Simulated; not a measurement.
# Charge state −1 of Li_Si in SiC (F-43m), part 2 of 2

One charge state (−1) of a substitutional impurity in SiC (F-43m), run in a cell of 54 host atoms with 1 Si taken out and 1 Li put in.

Plane-wave PAW DFT, r2SCAN; relaxation and single points of a defect supercell at fixed charge in a uniform background.

So far: Starting point; Relaxing the atoms, r2SCAN.

## Step 3: Single point on the relaxed structure

Level of this step: plane-wave PAW DFT, r2SCAN; single point of a charged defect supercell on the structure relaxed with r2SCAN; PAW set soft_1.

This run also reports how far each state near the gap is spread, and the spin density at the nuclei.

Contents of qm1_M2.point/input.yaml:

```yaml
crystal:
  checkpoint: "../qm1_M2.relax.run"
  host: checkpoint
total_charge: -1
basis:
  ecutwfc: 500
  xc_grid: 2
hamiltonian:
  xc: r2scan
  pseudopotentials: { kind: paw, paw: { folder: soft_1 } }
kpoints:
  mp_grid: { grid: [2, 2, 2], shift: [0.5, 0.5, 0.5] }
magnetization:
  spin_polarized: true
  initial_magnetization: 2
  spin_locking: { lock_magnetization: hard }
scf:
  occupations: { method: fixed }
  max_iter: 100
output:
  forces: true
  eigenvalues: true
  charged_corrections:
    epsilon: 7.06
    static_epsilon: 10.43
    defect_position: [0.333333, 0.666667, 0.666667]
  eigenstates: { localisation: true }
  populations: true
  efg: {}
  band_densities: [{ bands: [v1, v1] }, { bands: [c1, c1] }]
  write_density: true
  write_potential: true
  volumetric_format: npy
  elf: true
checkpoint:
  read: "../qm1_M2.relax.run"
  write: "../qm1_M2.point.run"
  compress: false
  write_wavefunctions: false
  write_every: 100000
```

Command:

```sh
$ dft run input.yaml --threads 4 --pin off --max-ram 7536MiB --backend cpu --events-out ev --progress --plain --runs-dir out
```

Numbers of over 12 decimals in the logs are rounded to 6 here.

What it wrote:

```text
[...]
crystal.checkpoint: the structure is that of <dir>, a `relax` run, at its step 6: its result, under r2scan at a charge of -1 e; 54 atoms read, 0 with a starting moment; crystal.structure_sha256 for this input is
[...]
Crystal: 54 atoms, lattice volume = 558.142 Å³
Basis set: ecut = 500 eV, 14163 PW (Γ), exchange–correlation on 144×144×144 points (8 copies of the dense FFT grid, shifted against one another)
Bands: 163, of which v1, the nominal top of the filled ones, is band 108 counted from 1 (107 counted from 0)
Symmetry: 1 space group operations
[...]
k-points: 4 of 8 (time reversal used)
[...]
Stability of the state it starts from, as read at its close in the collinear treatment: not read, because the mixer in use, unlike msr1, does not test its closes by its own steps (another_mixer); its run was given moments
Starting moments: Σ|m| = 2 μB on 54 of 54 sites; this step starts from the density that it was given
[...]
SCF iter   1: F=—  HF=-23616.901932 eV  |F-HF|=—  |Δ(HF+E_count)|=         —  Δρ=1.04e-6 (↑9.60e-7 ↓1.04e-6)  dr2=1.33e-8  dr2_τ=8.95e-11  dr2_m=1.34e-10  M=2.000 μB ∫|m|=2.239 μB  β_m=1.20  ethr=1.95e-11  ⟨swp⟩=3.5  Hψ=3070  notcnv=0
[...]
SCF iter   2: F=-23616.901932 eV  HF=-23616.901932 eV  |F-HF|=3.92e-9  |Δ(HF+E_count)|=   3.40e-9  Δρ=7.56e-7 (↑7.11e-7 ↓7.56e-7)  dr2=7.04e-9  dr2_τ=4.52e-11  dr2_m=1.96e-11  M=2.000 μB ∫|m|=2.239 μB  ethr=6.18e-12  ⟨swp⟩=7.0  Hψ=6086  notcnv=0
SCF 1 converged in 2 iterations: F = -23616.901932 eV  dr2 = 7.04e-9
[...]
this state was not tested for a lower state beside it, because the mixer in use, unlike msr1, does not test its closes by its own steps (another_mixer; see scf.mixing.algorithm and scf.lower_state_search)
SCF converged after 2 iterations
Magnetization: 2.0000 μB (109.0000 up, 107.0000 down)
Absolute magnetization: 2.2432 μB (∫|ρ↑−ρ↓|, with the PAW one-centre terms)
[...]
Per-site moments (μB) at R_I (Å): [(-0.000189279, 0.777484), (0.0014472, 0.779387), (-0.000176744, 0.777435), [... 51 left out ...]
Free energy (F): -23616.901932 eV
[...]
Internal energy: -23616.901932 eV  (E = F + TS)
E sigma→0 (E₀):  -23616.901932 eV
Fermi energy:    9.945012 (↑ 9.443503, ↓ 9.945012) eV
[...]
--- Forces (eV/Å), atoms counted from 1 ---
  atom   1  Si    -0.00066766    -0.00077592     0.00059788
  atom   2  C     -0.00032069     0.00052316     0.00039642
  [... 2 atoms left out ...]
  atom   5  Si    -0.00111169    -0.00035728     0.00053733
  [... 7 atoms left out ...]
  atom  13  Si    -0.00099983    -0.00117126     0.00105586
  [... 3 atoms left out ...]
  atom  17  Si     0.00212858     0.00132079    -0.00043014
  atom  18  C     -0.00060790     0.00048641    -0.00064959
  [... 2 atoms left out ...]
  atom  21  Si     0.00105586     0.00126202     0.00034583
  [... 8 atoms left out ...]
  atom  30  C     -0.00023739    -0.00026811    -0.00017513
  [... 2 atoms left out ...]
  atom  33  Si    -0.00099524     0.00139564     0.00204784
  atom  34  C     -0.00020796    -0.00052406    -0.00050885
  atom  35  Li    -0.00111364    -0.00233797    -0.00079111
  atom  36  C      0.00164503     0.00318275     0.00250601
  [... 18 atoms left out ...]
  max |Σ_I F_I| component: 2.76e-3 eV/Å
--- PAW observables at the nuclei: V_zz in 10²¹ V/m², potentials from the cell's mean, atoms counted from 1 ---
  [... 8 lines on atoms farther from the defect left out ...]
  atom   5  Si V_zz =    -1.651934   η = 0.0622   by run symmetry: allowed
            electrostatic potential = -1361.377185 V   contact ρ = 12850.770837 e/Å³   contact ρ_s (e/Å³): all electrons -0.161937, valence -0.152502
  [... 14 lines on atoms farther from the defect left out ...]
  atom  13  Si V_zz =    -1.650212   η = 0.0625   by run symmetry: allowed
[...]
atom  17  Si V_zz =    -1.601229   η = 0.1057   by run symmetry: allowed
[...]
atom  18  C  V_zz =    +0.850787   η = 0.0304   by run symmetry: allowed
[...]
atom  21  Si V_zz =    -1.651630   η = 0.0632   by run symmetry: allowed
[...]
atom  30  C  V_zz =    +0.848913   η = 0.0313   by run symmetry: allowed
[...]
atom  33  Si V_zz =    -1.601625   η = 0.1051   by run symmetry: allowed
[...]
atom  34  C  V_zz =    +0.850334   η = 0.0306   by run symmetry: allowed
[...]
atom  35  Li V_zz =    -0.019638   η = 0.0158   by run symmetry: allowed
[...]
atom  36  C  V_zz =    +0.834525   η = 0.0007   by run symmetry: allowed
[...]
--- Charged-cell corrections in eV (Makov–Payne, q = -1.000 e, ε = 7.060 of the electrons, 10.430 with the ions) ---
[...]
E_corr1          = +0.357746  (monopole, q²α_M/2εL)
  F Makov-Payne    = n/a  (the rows are of the electrons' constant alone; dft place-levels tells what screens the charge)
[...]
--- Band table (eV; the first three rows and the last of 8) ---
[...]
[... further k-points left out ...]
--- Löwdin populations: 54 sites ---
  site symbol       q [e]    m [muB]
     0     Si      2.9597    -0.0006
     1      C      4.9774     0.0024
  [... 2 atoms left out ...]
     4     Si      2.9608    -0.0185
  [... 7 atoms left out ...]
    12     Si      2.9609    -0.0185
  [... 3 atoms left out ...]
    16     Si      2.9577    -0.0164
    17      C      5.0049     0.4198
  [... 2 atoms left out ...]
    20     Si      2.9609    -0.0185
  [... 8 atoms left out ...]
    29      C      5.0051     0.4194
  [... 2 atoms left out ...]
    32     Si      2.9577    -0.0164
    33      C      5.0049     0.4196
    34     Li      2.2976    -0.0090
    35      C      5.0131     0.4056
  [... 18 atoms left out ...]
  spilling = 0.010474 (of n_electrons = 216.000000)
--- Band densities, each state counted as filled ---
  window                                       electrons  max residual (eV)  cut levels
  bands: [v1, v1]                    1.000000 + 1.000000             3.3e-5           2
  bands: [c1, c1]                    1.000000 + 1.000000             2.3e-5           2
```

It took 60 s on 4 threads of Intel Xeon Platinum 8259CL at 2.50GHz (Skylake/Cascade Lake), shared host; peak memory 2.8 GiB.

States next to the filling edge at the first k-point, on the run's own zero (eigenstates.tsv). The participation number counts the atoms that a state is spread over, of 54; bands count from 0.

| spin | band | energy (eV) | occupation | participation | largest share on | share |
| --- | --- | --- | --- | --- | --- | --- |
| down | 101 | 8.294 | 1.00 | 35.4 | C20 | 0.05 |
| down | 102 | 8.423 | 1.00 | 35.0 | C36 | 0.05 |
| down | 103 | 8.423 | 1.00 | 35.0 | C36 | 0.05 |
| down | 104 | 8.845 | 1.00 | 36.0 | C10 | 0.04 |
| down | 105 | 8.845 | 1.00 | 36.0 | C22 | 0.05 |
| down | 106 | 9.945 | 1.00 | 5.5 | C36 | 0.39 |
| down | 107 | 10.346 | 0.00 | 6.4 | C30 | 0.34 |
| down | 108 | 10.347 | 0.00 | 6.4 | C18 | 0.29 |
| down | 109 | 12.068 | 0.00 | 48.3 | Si3 | 0.03 |
| down | 110 | 12.068 | 0.00 | 48.3 | Si45 | 0.03 |
| down | 111 | 12.083 | 0.00 | 48.2 | Si19 | 0.03 |
| up | 103 | 8.355 | 1.00 | 35.7 | C16 | 0.05 |
| up | 104 | 8.753 | 1.00 | 33.4 | C10 | 0.05 |
| up | 105 | 8.753 | 1.00 | 33.4 | C10 | 0.05 |
| up | 106 | 9.075 | 1.00 | 6.5 | C36 | 0.36 |
| up | 107 | 9.443 | 1.00 | 8.9 | C18 | 0.24 |
| up | 108 | 9.444 | 1.00 | 8.9 | C34 | 0.28 |
| up | 109 | 12.046 | 0.00 | 48.3 | Si19 | 0.03 |
| up | 110 | 12.057 | 0.00 | 48.3 | Si3 | 0.03 |
| up | 111 | 12.057 | 0.00 | 48.3 | Si45 | 0.03 |
| up | 112 | 12.817 | 0.00 | 45.9 | Si19 | 0.04 |
| up | 113 | 12.817 | 0.00 | 45.9 | Si41 | 0.03 |

Under r2SCAN at the first k-point of a 2×2×2 shifted mesh, the highest filled state is spin down, spread over 6 of 54 atoms, and the lowest empty one, 0.40 eV above it, is spin down, spread over 6 of 54 atoms.

Löwdin populations of the atoms near the centre, and their excess over far atoms of the same element, which can also hold differences between inequivalent host sites (the log counts sites from 0):

| atom | distance from the centre (Å) | electrons | excess |
| --- | --- | --- | --- |
| Li35 | 0.02 | 2.298 | - |
| C18 | 2.04 | 5.005 | 0.032 |
| C34 | 2.04 | 5.005 | 0.032 |
| C30 | 2.05 | 5.005 | 0.033 |
| C36 | 2.06 | 5.013 | 0.041 |
| Si5 | 3.06 | 2.961 | 0.001 |
| Si17 | 3.06 | 2.958 | -0.002 |
| Si13 | 3.06 | 2.961 | 0.001 |

The largest moments in the atoms' spheres: C18 0.22, C34 0.22, C30 0.22, C36 0.21, C50 0.05, C42 0.05 μB.

Contact couplings A = (2/3) μ0 ge μB gN μN ρs / (2S h), for each element's most abundant magnetic isotope:

| atom | isotope | distance from the centre (Å) | contact spin density (e/Å³) | A (MHz) |
| --- | --- | --- | --- | --- |
| C18 | 13C | 2.04 | 0.327 | 27.3 |
| C34 | 13C | 2.04 | 0.327 | 27.2 |
| C30 | 13C | 2.05 | 0.327 | 27.2 |
| C36 | 13C | 2.06 | 0.292 | 24.3 |
| Si5 | 29Si | 3.06 | -0.162 | 10.7 |
| Si13 | 29Si | 3.06 | -0.162 | 10.7 |
| Si21 | 29Si | 3.06 | -0.162 | 10.7 |
| Si51 | 29Si | 3.07 | -0.162 | 10.7 |
| Si25 | 29Si | 3.07 | -0.162 | 10.7 |
| Si47 | 29Si | 3.07 | -0.162 | 10.7 |

Spin density in the ac plane at fractional y = 0.667, through the centre, with atoms of Si and Li within 0.45 Å of it.

Ten even steps from '_' (-0.37 × 1e-2 e/Å³) to '@' (9.63 × 1e-2 e/Å³), each cell a mean:
```
____________________________________________________
____________________________________________________
..______________________..________________________..
..__..::::..____..::..__....______________________..
..__::**++::....::==**==......______....__....____..
____::%%@@++::....--##@@==__________..........______
____..++##++--....::==##**::________............____
______..----::......::----::________________________
________............__......________________________
________________..::::....__________________________
________________..--==--..__________________________
________________..==####==..________________________
__________________::##@@**::________________________
____________________::==--..________________________
____________________________________________________
________________________......______________________
________________________......______________________
____________________________________________________
__________________......____________....____________
____________________......__________......__________
____________________......__________......__________
__________________......__________________......____
____________________......________________......____
____________________________________________..______
```
Columns run along a (9.2 Å), rows up along c (9.2 Å). Atoms in or near the plane, at fractional coordinates: Si at (0.00, 0.00), Si at (0.00, 0.33), Si at (0.00, 0.67), Si at (0.33, 0.00), Si at (0.33, 0.33), Li at (0.34, 0.67), Si at (0.67, 0.00), Si at (0.67, 0.33), Si at (0.67, 0.67).

ELF in the ac plane at fractional y = 0.667, through the centre, with atoms of Si and Li within 0.45 Å of it. It is the smooth field of the valence electrons, not physical close to the nuclei.

Ten even steps from '_' (0.03) to '@' (0.88), each cell a mean:
```
--::--++====++--::--::--========::::::::========--::
****++--::....--==****++--......--++**++==::....::==
%%@@@@##--____::**@@@@@@**--____--##@@@@%%==..__::**
%%@@@@@@##--__..++%%@@@@%%**--..--**%%@@@@##==..::++
%%%%%%%%%%**..__--##%%%%%%%%##==--##%%%%%%%%##++--**
%%@@%%%%%%##..____--%%%%%%@@@@**--**@@@@##%%@@%%====
==%%@@@@%%##....++::--##%%@@@@##::--##@@@@%%@@@@++::
====##%%%%**..::@@%%..--**%%%%**--====**%%##%%%%++--
--::--++++--..__==%%--__::==++==::--::::==++==++==::
****++==::..______..________..::--++**++==::....::==
%%@@@@##--____..--======--..__..--##@@@@%%==..__..==
##@@@@%%**--..::++%%%%%%##++::..--##%%@@@@##==....==
%%%%%%%%%%##==--**%%@@%%%%%%##--==##%%%%%%%%##++--++
%%@@%%##%%@@##--++%%@@%%%%@@@@**--**@@@@##%%@@%%==--
++%%@@%%%%@@%%==::**@@@@%%@@@@##::--##@@@@%%@@@@++::
====##%%##%%%%==----++%%%%%%%%##--====**%%##%%%%++--
--::--++====++--::--::==**++++++::::::::======++==::
****++--::....--==****==--::::::--++**++==::....::==
%%@@@@##--____::**@@@@%%++::____--##@@@@%%==..__..++
##@@@@%%**--..::++%%@@@@%%++::..--**%%@@@@##==....==
%%%%%%%%%%##==--**%%%%%%%%%%**--==##%%%%%%%%%%++--++
%%@@%%##%%@@##--++@@@@%%%%@@@@**--**@@@@##%%@@%%==--
==%%@@%%%%@@%%==::**@@@@%%@@@@##::--##@@@@%%@@@@**::
====##%%##%%%%==----++%%####%%##--====##%%####%%++--
```
Columns run along a (9.2 Å), rows up along c (9.2 Å). Atoms in or near the plane, at fractional coordinates: Si at (0.00, 0.00), Si at (0.00, 0.33), Si at (0.00, 0.67), Si at (0.33, 0.00), Si at (0.33, 0.33), Li at (0.34, 0.67), Si at (0.67, 0.00), Si at (0.67, 0.33), Si at (0.67, 0.67).

Electrostatic potential energy in the ac plane at fractional y = 0.667, through the centre, with atoms of Si and Li within 0.45 Å of it. With pseudopotentials it is smooth inside the atoms' cores, unlike the true potential.

Values in eV, 13 rows by 16 columns, each cell a mean:
```
-17 -18   7  10  -6 -16 -21   1  10   2 -16 -21  -8   9   7 -12
  2   1   9  12  11   5   0   6  11  11   7   0   3  10  11   9
  5   0   8  11  10  11   7   1   7   4   4   5  -3   6   6   2
-15   0   8  10  -4  -9   6   8   6 -16 -18 -11   1   4  -6 -22
-12 -17   8  12   2 -19  -8  10  11  -5 -15 -19  -6   9   4 -18
 -7  -6   7  12  12   8   6  11  12  10   0  -9   0   9  11   5
  8   1   6   9   8  10   9   9  10   8   8   6   1   8   8   8
 -9   0   0   2 -17 -13   0   0   4 -12 -16  -4  -2   3  -4 -18
-11 -12   8   5 -18  -8 -18   4   8 -11 -11 -17  -2   9  -1 -18
-17 -13   6  10   3 -13 -17   2  10   7  -9 -18  -5   9   9  -4
  7   3   8  10  10   9   4   6  10  10   9   5   4  10  10  10
  1  -2   0   5  -6  -2   1  -4   5  -4  -6   2  -5   3   1  -8
-14  -5   6   3 -21 -12 -12   5   6 -15 -14 -16   1   7  -5 -20
```
Columns run along a (9.2 Å; values clipped at the 3rd and 97th percentile), rows up along c (9.2 Å). Atoms in or near the plane, at fractional coordinates: Si at (0.00, 0.00), Si at (0.00, 0.33), Si at (0.00, 0.67), Si at (0.33, 0.00), Si at (0.33, 0.33), Li at (0.34, 0.67), Si at (0.67, 0.00), Si at (0.67, 0.33), Si at (0.67, 0.67).

From the caveats of place-levels on the r2SCAN run of this state at a 2×2×2 shifted mesh, each cut to its opening words:

- charge −1 (2 μB): it parts from the run at its places by a charge that spreads by about 1.5 Å along one vector (1.3 Å or more is wide), by its potential at epsilon 7.06, taken [...]
- charge −1 (2 μB): its alignment with the host at atomic sites is doubtful: the mean over the far sites moves by +0.0901 eV from their farther parts to their nearer, more than [...]
- charge −1 (2 μB): flagged: stability check not made

## Step 4: Results

```
charge                                                                 : −1
total moment                                                           : 2.00 μB, locked in the input
energy gained in the first finished relaxation of this state as set up : 2.76 eV, from the randomly displaced start
largest displacement from the ideal sites                              : 0.17 Å
neighbours of Li35                                                     : C 2.04, C 2.05, C 2.05, C 2.05, Si 3.05, Si 3.05, Si 3.05, Si 3.07, Si 3.07, Si 3.07, Si 3.07, Si 3.07, Si 3.07, Si 3.08 Å
correction by place-levels, image charge and alignment (r2SCAN)        : 0.50 eV
move of Li35 off its site                                              : 0.02 Å
highest filled state at the first k-point                              : spin down, spread over 6 of 54 atoms
lowest empty state at the first k-point                                : 0.40 eV above it, spin down, spread over 6 of 54 atoms
largest moment in an atom's sphere                                     : 0.22 μB on C18; 3 others come within a tenth of that
largest contact hyperfine coupling                                     : 27 MHz (13C, C18)
```

At charge −1 the cell relaxes by 2.76 eV from its start (a figure that depends in part on that start) in its first finished relaxation; after the last one (r2SCAN) atoms stand up to 0.17 Å from the ideal sites; at the first k-point the highest filled state is spread over 6 of 54 atoms and the lowest empty one lies 0.40 eV above it. place-levels (r2SCAN) holds charge −1 at 2 μB (lowest) and 0 μB (0.42 eV over the lowest), and puts (0/−1) at 0.79 eV and (−1/−2) at 1.60 eV above the valence top, with a gap of 1.71 eV. The energy fell by 2.763 eV from the randomly displaced start; against the sites as typed, C36 ends farthest off, by 0.17 Å, once the mean shift is taken out. Against a neutral run at the same places, place-levels reads the difference in charge as wide (1.52 Å where it is widest against the cell, wide from 1.31 Å); the carrier so read can be that of either run. Keep in mind: r2SCAN makes the gap too small and tends to spread out bound carriers.

[Logs are printed without paths, hosts, clocks, repeated set-up lines and the standing remarks that a program may print on its own settings, such as how far it seeks lower states.]

[Hosts, paths, dates, database ids (printed as entryN), source tags and the programs' standing remarks are cut or masked in the printed files.]

[A defect's name tells the site on which it was built; relaxed atoms can leave that site.]

[For some hosts the program warned that the k-mesh of the response run may be too coarse for force constants and the static dielectric constant; such warnings are not shown here.]
